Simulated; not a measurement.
Records of electronic-structure calculations.

## Amorphous Si0.5Ge0.5 (400 atoms): support functions against a reference

The cell holds 400 atoms: 200 Si and 200 Ge. Its edges and angles: a = 20.543 Å, b = 20.543 Å, c = 20.543 Å, α = 90.0°, β = 90.0°, γ = 90.0°. 400 atoms (200 Si, 200 Ge) placed at random at 3.86 g/cm^3, melted at 3500 K for 10 ps at fixed volume with the Tersoff potential (Tersoff, Phys. Rev. B 39, 5566 (1989)). Quenched from 2700 K to 500 K at 50 K/ps and fixed volume, held 5 ps, then minimised at fixed cell.

* method: Kohn-Sham DFT, PBE, PAW (set soft_2), plane waves (and 3 further levels or steps)
* program: unnamed code
* settings of one run: cutoff 420 eV, 1×1×1 k-mesh, Gaussian occupations, smearing width 0.025 eV, threads 32, repeats 1×1×1, PAW set soft 2
* notes: One k-point samples the zone, so gaps and level spacings can miss the band edges. 5 levels are partly filled, by over 2 % (at Γ alone): at this level the cell shows no clear gap. Levels of broken or missing bonds inside a gap of the host would look the same.
* free energy per atom: -2465.0987 eV/atom
* pressure: 1.041 GPa
* r.m.s. force component: 0.2532 eV/Å
* wall time of the 11 DFT runs: 2.4 min

Against plane waves at 750 eV, the forces differ by 0.27 meV/Å (0.11 %) with support functions medium, and by 0.044 meV/Å in the closest run (support functions high). Support functions low takes 63 % of the reference's time (whose cutoff is raised) and keeps forces within 0.11 %.

Wall times in the study that this comes from, which may hold more runs than are used here (SiGe, 400 atoms, k-mesh 1×1×1), all on 1 × NVIDIA GB200 with 32 threads of Arm Neoverse V2, shared host:

| run | level | cutoff | runs | wall time |
| --- | --- | --- | --- | --- |
| SCF and DOS | PBE | 420 eV | 1 | 11 s |
| SCF | PBE | 750 eV | 1 | 14 s |
| SCF | PBE, medium-accuracy support functions | 420 eV | 7 | 9.3 to 21 s each |
| SCF | PBE, low-accuracy support functions | 420 eV | 1 | 8.9 s |
| SCF | PBE, high-accuracy support functions | 420 eV | 1 | 19 s |

[Hosts, paths, dates, database ids (printed as entryN), source tags and the programs' standing remarks are cut or masked in the printed files.]
